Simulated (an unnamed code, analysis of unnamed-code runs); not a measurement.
# LiCl (Fm-3m):H_i (+1), local modes and isotope shifts

Aim: the vibrational modes that H_i brings to LiCl (Fm-3m) at charge +1. Model: a cell of 54 host atoms with 1 H put in, relaxed beforehand.

Calculated with the unnamed code; plane-wave PAW DFT, PBE; finite-displacement force constants among the atoms nearest to a defect, the others at rest; PAW set soft_1.

**1. Starting point**

The cell holds 55 atoms: 27 Li, 27 Cl and 1 H. Cell: a = 10.923 Å, b = 10.923 Å, c = 10.923 Å, α = 60.0°, β = 60.0°, γ = 60.0°. It derives from LiCl (space group Fm-3m). Nearest the centre at fractional (0.585, 0.415, 0.415): Cl28 at 1.15 Å, H55 at 1.26 Å, Li45 at 1.59 Å, Cl44 at 2.59 Å, Cl26 at 2.88 Å, Cl40 at 2.89 Å, Cl22 at 2.93 Å, Li33 at 2.99 Å. The cell carries charge +1.

The cell's shortest repeat is 10.9 Å.

**2. Vibrational modes, charge +1**

Forces under small displacements give the force constants. A mode that lives on the defect needs only the atoms around it, at up to six displacements each.

The 5 atoms nearest to the defect's light atom are displaced in turn, the others stay at rest.

Input file phon.qp1/input.yaml:

```yaml
crystal:
  lattice:
    - [0.0, 7.72382158, 7.72382158]
    - [7.72382158, 0.0, 7.72382158]
    - [7.72382158, 7.72382158, 0.0]
  atoms:
    - { symbol: Li, position: [-0.00090693357, -0.00153977528, 0.00165756852] }
    - { symbol: Cl, position: [0.16027324678, 0.16960839487, 0.16690386561] }
    - { symbol: Li, position: [0.00195592636, -0.00567019792, 0.3375493472] }
    - { symbol: Cl, position: [0.16458618134, 0.16579018689, 0.50144637563] }
    - { symbol: Li, position: [-0.00292463375, -0.00047799327, 0.66637903504] }
    - { symbol: Cl, position: [0.16578617112, 0.16091495014, 0.83497139761] }
    - { symbol: Li, position: [0.01014126475, 0.31810760104, -0.00937954442] }
    - { symbol: Cl, position: [0.16029980531, 0.50085869362, 0.16689300124] }
    - { symbol: Li, position: [0.00571123926, 0.32443359274, 0.34307816239] }
    - { symbol: Cl, position: [0.17082178923, 0.49609360148, 0.50316617187] }
    - { symbol: Li, position: [-0.00295355388, 0.33465810374, 0.66638173633] }
    - { symbol: Cl, position: [0.1658290233, 0.49842386018, 0.83494179321] }
    - { symbol: Li, position: [0.01019663035, 0.67875329829, -0.00943573354] }
    - { symbol: Cl, position: [0.16675602286, 0.83118333949, 0.16853748277] }
    - { symbol: Li, position: [0.00197927515, 0.66381578987, 0.33755664056] }
    - { symbol: Cl, position: [0.17082212962, 0.82754538621, 0.50314656159] }
    - { symbol: Li, position: [-6.962446e-05, 0.66411884122, 0.66945791448] }
    - { symbol: Cl, position: [0.16583622445, 0.83593996301, 0.83492392176] }
    - { symbol: Li, position: [0.33436420539, -0.00266315969, 0.00371771676] }
    - { symbol: Cl, position: [0.49772511257, 0.16638448436, 0.16715835021] }
    - { symbol: Li, position: [0.32937831285, 0.00258765665, 0.33260851143] }
    - { symbol: Cl, position: [0.49611695772, 0.1612878695, 0.50463956809] }
    - { symbol: Li, position: [0.33249570376, -0.001591828, 0.66825513098] }
    - { symbol: Cl, position: [0.49759657763, 0.16932614612, 0.82993703408] }
    - { symbol: Li, position: [0.33131200147, 0.33274860266, 0.00082302563] }
    - { symbol: Cl, position: [0.4985863705, 0.49547738506, 0.16817057106] }
    - { symbol: Li, position: [0.3293591309, 0.33305873199, 0.33260434873] }
    - { symbol: Cl, position: [0.52277647245, 0.4983737551, 0.47801497446] }
    - { symbol: Li, position: [0.32152538342, 0.31830488684, 0.67924504715] }
    - { symbol: Cl, position: [0.49761976404, 0.50074690921, 0.82992741299] }
    - { symbol: Li, position: [0.33437242088, 0.66221565806, 0.00369288228] }
    - { symbol: Cl, position: [0.49858629873, 0.83542818084, 0.168142019] }
    - { symbol: Li, position: [0.32537615015, 0.67254698102, 0.32714401284] }
    - { symbol: Cl, position: [0.49616314505, 0.83552939907, 0.50459471521] }
    - { symbol: Li, position: [0.32158886534, 0.67851333602, 0.67917453537] }
    - { symbol: Cl, position: [0.4993163611, 0.83106795448, 0.83616168186] }
    - { symbol: Li, position: [0.6632079813, 0.00258658927, -0.00121194343] }
    - { symbol: Cl, position: [0.83530653606, 0.16132455058, 0.16545135899] }
    - { symbol: Li, position: [0.66574607904, -0.00153960339, 0.33501879364] }
    - { symbol: Cl, position: [0.83258711721, 0.16150259041, 0.50215835836] }
    - { symbol: Li, position: [0.66815646966, -0.00574459372, 0.67141340837] }
    - { symbol: Cl, position: [0.83222799775, 0.16571935297, 0.83398611609] }
    - { symbol: Li, position: [0.66321162495, 0.33307061854, -0.00118343551] }
    - { symbol: Cl, position: [0.80771136689, 0.49852035752, 0.19304225598] }
    - { symbol: Li, position: [0.66578817465, 0.29309741958, 0.33502193921] }
    - { symbol: Cl, position: [0.83262264666, 0.50138595483, 0.50215898546] }
    - { symbol: Li, position: [0.67361873437, 0.3243056898, 0.67538747212] }
    - { symbol: Cl, position: [0.83386432129, 0.49601522714, 0.84047579232] }
    - { symbol: Li, position: [0.65766301989, 0.6724610165, -0.0049350172] }
    - { symbol: Cl, position: [0.83536064784, 0.83563641125, 0.165399412] }
    - { symbol: Li, position: [0.66592132694, 0.70376682589, 0.3348688462] }
    - { symbol: Cl, position: [0.83359727631, 0.83051462395, 0.5030328747] }
    - { symbol: Li, position: [0.66815050303, 0.66380563822, 0.67138617689] }
    - { symbol: Cl, position: [0.83387189263, 0.8273065974, 0.8404500223] }
    - { symbol: H, position: [0.66519649594, 0.49842562372, 0.33559310661] }
  host:
    repeats: [3, 3, 3]
    atoms:
      - { symbol: Li, position: [0.0, 0.0, 0.0] }
      - { symbol: Cl, position: [0.5, 0.5, 0.5] }
total_charge: 1
basis:
  ecutwfc: 420
  xc_grid: 2
hamiltonian:
  xc: pbe
  pseudopotentials: { kind: paw, paw: { folder: soft_1 } }
kpoints:
  mp_grid: { grid: [1, 1, 1] }
scf:
  occupations: { method: fermi_dirac, width: 0.01 }
  max_iter: 100
output: {}
checkpoint:
  read: "../qp1.relax_smeared.run"
  write: "../phon.qp1.run"
  compress: false
  write_wavefunctions: false
  write_every: 100000
phonons:
  supercell: [1, 1, 1]
  displaced_sites: [27, 43, 44, 50, 54]
```

Launch:

```bash
$ dft run input.yaml --threads 4 --pin off --max-ram 7536MiB --backend cpu --events-out ev --progress --plain --runs-dir out
```

Numbers of over 12 decimals in the logs are rounded to 6 here.

Output:

```text
[... repeated set-up lines and file paths are left out, and long positions are rounded to six places ...]
Engine: dft, aarch64-unknown-linux-gnu
Pseudopotentials: kind: paw
Pseudopotential: Li, paw, valence charge 3, recommended cutoff 420 eV (normal), soft_1/Li.paw
Pseudopotential: Cl, paw, valence charge 7, recommended cutoff 420 eV (normal), soft_1/Cl.paw
Pseudopotential: H, paw, valence charge 1, recommended cutoff 420 eV (normal), soft_1/H.paw
Functional definition: PBE
  parameter kappa = 0.804
  parameter beta = 0.066725
  exchange = pbe_x(kappa = kappa, mu = beta*pi^2/3)
  correlation = pbe_c(beta = beta)
Crystal: 55 atoms, lattice volume = 921.567 Å³
Basis set: ecut = 420 eV, 18053 PW (Γ), exchange–correlation on 150×150×150 points (8 copies of the dense FFT grid, shifted against one another)
Bands: 190, of which v1, the nominal top of the filled ones, is band 135 counted from 1 (134 counted from 0)
Symmetry: 1 space group operations
k-points: 1
Non-local potential: Li, projectors of the file, l = 0: 3, l = 1: 2, l = 2: 1
Non-local potential: Cl, projectors of the file, l = 0: 2, l = 1: 2, l = 2: 1
Non-local potential: H, projectors of the file, l = 0: 2, l = 1: 1
PAW form: soft (Blöchl's): semilocal exchange-correlation on the pseudo side does not see the compensation charge
PAW one-centre angular grid: Li, 110 points (default); XC on 96 Gauss nodes
PAW one-centre angular grid: Cl, 110 points (default); XC on 64 Gauss nodes
PAW one-centre angular grid: H, 110 points (default); XC on 64 Gauss nodes
Initial density: read from a saved state, or passed on in memory by an earlier SCF of this step, an earlier step, the calling program or the single point that the run made first
Initial wavefunctions: those read from a saved state, or passed on in memory by an earlier step or the calling program
Functional: x = pbe(κ = 0.804, μ = 0.219515), c = pbe(β = 0.066725)
iter 1 solved again at ethr=5.41e-12 eV; its pass at ethr=3.10e-3 eV (dr2=1.46e-8 eV) is discarded
SCF iter   1: F=—  HF=-34788.824625 eV  |F-HF|=—  |Δ(HF+E_count)|=         —  Δρ=1.41e-6  dr2=1.46e-8  ethr=5.41e-12  ⟨swp⟩=1.0  Hψ=528  notcnv=0
preconditioner: auto → Resta (q_TF=auto, 2.223 Å⁻¹)  ε∞=2.9  [insulator: Δε(μ)=5.714 eV  Ē_g=12.902 eV  σ=0.010 eV  W_gap=1.00  n_scr=168 (ndim 8)  ℏωp=18.0 eV  f_vac=0.000  D(μ)=0.00/eV (n_scr^D=0)  ε∞_Penn≈2.9]
SCF iter   2: F=—  HF=-34788.824625 eV  |F-HF|=—  |Δ(HF+E_count)|=   1.14e-8  Δρ=8.50e-7  dr2=6.25e-9  ethr=5.41e-12  ⟨swp⟩=2.0  Hψ=199  notcnv=0
SCF iter   3: F=—  HF=-34788.824625 eV  |F-HF|=—  |Δ(HF+E_count)|=   8.19e-9  Δρ=9.27e-8  dr2=7.09e-11  ethr=2.32e-12  ⟨swp⟩=2.0  Hψ=312  notcnv=0
SCF iter   4: F=-34788.824625 eV  HF=-34788.824625 eV  |F-HF|=1.46e-11  |Δ(HF+E_count)|=  4.37e-11  Δρ=1.94e-8  dr2=3.00e-12  ethr=1.00e-12  ⟨swp⟩=4.0  Hψ=572  notcnv=0
SCF 1 converged in 4 iterations: F = -34788.824625 eV  dr2 = 3.00e-12
[...]
SCF 2 converged in 7 iterations: F = -34788.824628 eV  dr2 = 1.41e-12
[...]
SCF 3 converged in 8 iterations: F = -34788.824588 eV  dr2 = 1.54e-12
[...]
SCF 4 converged in 6 iterations: F = -34788.824617 eV  dr2 = 5.61e-12
[...]
SCF 5 converged in 7 iterations: F = -34788.824619 eV  dr2 = 3.02e-12
[...]
SCF 6 converged in 7 iterations: F = -34788.824589 eV  dr2 = 1.32e-12
[...]
SCF 7 converged in 8 iterations: F = -34788.824627 eV  dr2 = 1.62e-12
[...]
SCF 8 converged in 7 iterations: F = -34788.824613 eV  dr2 = 3.94e-12
[...]
SCF 9 converged in 7 iterations: F = -34788.824617 eV  dr2 = 5.52e-12
[...]
SCF 10 converged in 6 iterations: F = -34788.824618 eV  dr2 = 6.24e-12
[...]
SCF 11 converged in 8 iterations: F = -34788.824620 eV  dr2 = 4.89e-12
[...]
SCF 12 converged in 7 iterations: F = -34788.824619 eV  dr2 = 3.90e-12
[...]
SCF 13 converged in 7 iterations: F = -34788.824611 eV  dr2 = 5.82e-12
[...]
SCF 14 converged in 7 iterations: F = -34788.824617 eV  dr2 = 9.96e-13
[...]
SCF 27 converged in 8 iterations: F = -34788.824626 eV  dr2 = 1.70e-12
[...]
SCF 28 converged in 6 iterations: F = -34788.824618 eV  dr2 = 5.60e-12
[...]
SCF 29 converged in 7 iterations: F = -34788.824618 eV  dr2 = 3.65e-12
[...]
SCF 30 converged in 7 iterations: F = -34788.824624 eV  dr2 = 1.49e-12
[...]
SCF 31 converged in 8 iterations: F = -34788.824592 eV  dr2 = 1.79e-12
SCF converged after 4 iterations
Free energy (F): -34788.824625 eV
Harris-Foulkes:  -34788.824625 eV  (|F-HF|=1.46e-11)
Internal energy: -34788.824625 eV  (E = F + TS)
E sigma→0 (E₀):  -34788.824625 eV
Fermi energy:    4.507831 eV
--- Per-component energies (eV) ---
  E_band       = -2812.770395
  E_kinetic    = 4599.305278
  E_local      = -8960.630785  (includes V_loc(G=0)·N_el)
  E_nonlocal   = 310.223880
  E_hartree    = 2643.129140
  E_xc         = -3169.958926
  E_vxc        = -3492.212652  (∫ρ·V_xc dr)
  E_paw        = -18450.217530  (= ΣΔE_a)
  E_vpaw       = -555.723255  (= ΣTr[D̂ρ^β])
  E_aug_tail   = 0.008900  (compensation charges beyond the density's cutoff)
  E_ewald      = -11760.684584
  E_smearing   = -0.000000  (= −TS)
  E_closure    = 0.000000  (closes the sum)
  E_deformation_potential = 11.264114  (in the stress; not in F)
  Σ components = -34788.824625   (vs F -34788.824625, Δ=0.00e0)
--- Forces (eV/Å), atoms counted from 1 ---
  atom   1  Li    -0.00025451     0.00003650     0.00019634
  atom   2  Cl    -0.00070158     0.00092055    -0.00014930
  [... 19 atoms left out ...]
  atom  22  Cl     0.00011143     0.00005950     0.00036058
  [... 3 atoms left out ...]
  atom  26  Cl    -0.00010989    -0.00000923     0.00004113
  [... 1 atom left out ...]
  atom  28  Cl     0.00796916    -0.00041733    -0.00750034
  atom  29  Li    -0.00033444    -0.00006271    -0.00081963
  [... 3 atoms left out ...]
  atom  33  Li     0.00030232    -0.00020173    -0.00020201
  [... 6 atoms left out ...]
  atom  40  Cl    -0.00063171     0.00023356    -0.00054535
  [... 3 atoms left out ...]
  atom  44  Cl    -0.00738438    -0.00003449     0.00638767
  atom  45  Li    -0.00011520    -0.00015717    -0.00074737
  [... 1 atom left out ...]
  atom  47  Li     0.00030811     0.00009522    -0.00024119
  [... 7 atoms left out ...]
  atom  55  H     -0.00073983    -0.00033411     0.00150413
  max |Σ_I F_I| component: 8.81e-7 eV/Å
--- Band table (eV) ---
  k-point 0: bands = ["-42.0122", "-42.0121", "-41.9667", "-41.9665", [... 182 left out ...] "11.8693", "11.9670", "11.9794", "12.0194"]
--- Phonons: 30 displaced members + reference (amplitude 0.0025 Å, Σ member SCF iterations 201) ---
  symmetry images taken by strict's conditions (phonons.symmetry_images: auto; settled by no image being taken that strict refuses)
  force constants formed among 5 of 55 sites (Cl 27, Cl 43, Li 44, Li 50, H 54); the other 50 at rest. The modes move the named sites alone.
  the frequencies, the zero-point energy and the sums are of the block with the acoustic sum rule laid on its rows. Row sums over every site: 2.3e-4 eV/Å² at the most
  transpose residual: 4.0e-5 eV/Å²
  largest component of a force at the reference: 8.0e-3 eV/Å on a named site, 1.8e-3 eV/Å on a site at rest
  frequencies among the named sites at Γ of the cell (cm⁻¹): 68.01 107.03 113.42 115.91 121.22 160.59 161.58 288.25 289.21 307.00 331.62 342.50 727.39 943.78 963.30
  unstable modes among the named sites: 0
  frequencies as built, with no sum rule (cm⁻¹): 68.00 107.03 113.41 115.91 121.22 160.60 161.59 288.27 289.22 307.01 331.63 342.50 727.39 943.80 963.29
  zero-point energy: 0.312491 eV/cell   skipped modes (ω ≤ 0): 0
  not written: the harmonic force-constant file, the file of eigenvectors (these modes' are written with the force constants), the density of states and the dispersion, which are of every site
```

Run time: 1.9 min. Hardware: 4 threads of Arm Neoverse V1, shared host; peak memory 0.94 GiB; 7.1 min of CPU time.

The column dr2 measures how far the density is from self-consistency, as an energy; F and HF (Harris–Foulkes) agree once it is small.

Frequencies (cm⁻¹): 68, 107, 113, 116, 121, 161, 162, 288, 289, 307, 332, 342, 727, 944, 963.

The highest modes, neighbours within 0.3 cm⁻¹ together, with the atoms that hold the largest share of the mass-weighted motion:

| mode (cm⁻¹) | modes | mostly on | share |
| --- | --- | --- | --- |
| 963 | 1 | H55 | 0.96 |
| 944 | 1 | H55 | 0.98 |
| 727 | 1 | H55 | 0.98 |
| 342 | 1 | 2 Cl atoms | 0.93 |
| 332 | 1 | 2 Li atoms | 0.93 |
| 307 | 1 | 2 Li atoms | 1.00 |
| 289 | 1 | 2 Li atoms | 0.97 |
| 288 | 1 | 2 Li atoms | 0.98 |
| 162 | 1 | 2 Li atoms | 0.99 |
| 161 | 1 | 2 Li atoms | 1.00 |
| 121 | 1 | 2 Cl atoms | 0.98 |
| 116 | 1 | 2 Cl atoms | 1.00 |

Displacements in the mode at 963 cm⁻¹, the longest set to 1:

| atom | x | y | z |
| --- | --- | --- | --- |
| H55 | 0.70 | 0.00 | -0.71 |
| Li45 | 0.03 | 0.00 | -0.03 |
| Li51 | 0.03 | 0.00 | -0.03 |

The same force constants with one atom's mass changed (harmonic; one of equivalent atoms and modes; a selection: the three modes with most weight on each atom were tried, and rows pass where the shift fits the atom's share). 0.113 u is the muon, whose zero-point motion makes the harmonic value poor.

| atom | mass (u) | new mass (u) | mode (cm⁻¹) | with the new mass (cm⁻¹) | old over new |
| --- | --- | --- | --- | --- | --- |
| Cl44 | 35.450 | 36.966 | 121 | 120 | 1.009 |
| Cl44 | 35.450 | 36.966 | 116 | 115 | 1.008 |
| Cl28 | 35.450 | 36.966 | 107 | 106 | 1.011 |
| Cl28 | 35.450 | 36.966 | 68 | 67 | 1.010 |
| H55 | 1.008 | 0.113 | 963 | 2817 | 0.342 |
| H55 | 1.008 | 0.113 | 944 | 2789 | 0.338 |
| H55 | 1.008 | 0.113 | 727 | 2151 | 0.338 |
| H55 | 1.008 | 2.014 | 963 | 697 | 1.381 |
| H55 | 1.008 | 2.014 | 944 | 675 | 1.398 |
| H55 | 1.008 | 2.014 | 727 | 520 | 1.400 |
| H55 | 1.008 | 3.016 | 963 | 584 | 1.649 |
| H55 | 1.008 | 3.016 | 944 | 558 | 1.690 |
| H55 | 1.008 | 3.016 | 727 | 429 | 1.696 |

**3. Results**

```
atoms displaced      : 5
highest modes        : 963, 944, 727, 342 cm⁻¹
highest mode lies on : H55, share 0.96
```

What this shows: The highest mode among the displaced atoms lies at 963 cm⁻¹, with a share of 0.96 on H55. More than 3 % above the host's highest zone-centre mode (383 cm⁻¹, from a linear-response run of the host's unit cell, which may be at another functional or a lower cutoff, so it is good to some per cent) lie 963 cm⁻¹ (H55), 944 cm⁻¹ (H55), 727 cm⁻¹ (H55). A mode above the host's spectrum can't spread into the crystal, and holding atoms can only lower the highest mode, so that one is local unless the host has higher modes off the zone centre. In the relaxed cell the nearest neighbours of H55 are Cl28 at 1.56 Å, Cl44 at 1.56 Å and Li45 at 2.24 Å. Deuterium moves the 963 cm⁻¹ mode to 697 cm⁻¹, a ratio of 1.381 against √2 = 1.414 for a hydrogen on a fixed wall. Limits: harmonic modes at zero temperature, the far atoms held, one cell of 55 atoms sampled at the zone centre, and PBE's own bond lengths, which move frequencies by a few per cent.

[Logs are printed without paths, hosts, clocks, repeated set-up lines and the standing remarks that a program may print on its own settings, such as how far it seeks lower states.]

[Hosts, paths, dates, database ids (printed as entryN), source tags and the programs' standing remarks are cut or masked in the printed files.]

[For some hosts the program warned that the k-mesh of the response run may be too coarse for force constants and the static dielectric constant; such warnings are not shown here.]
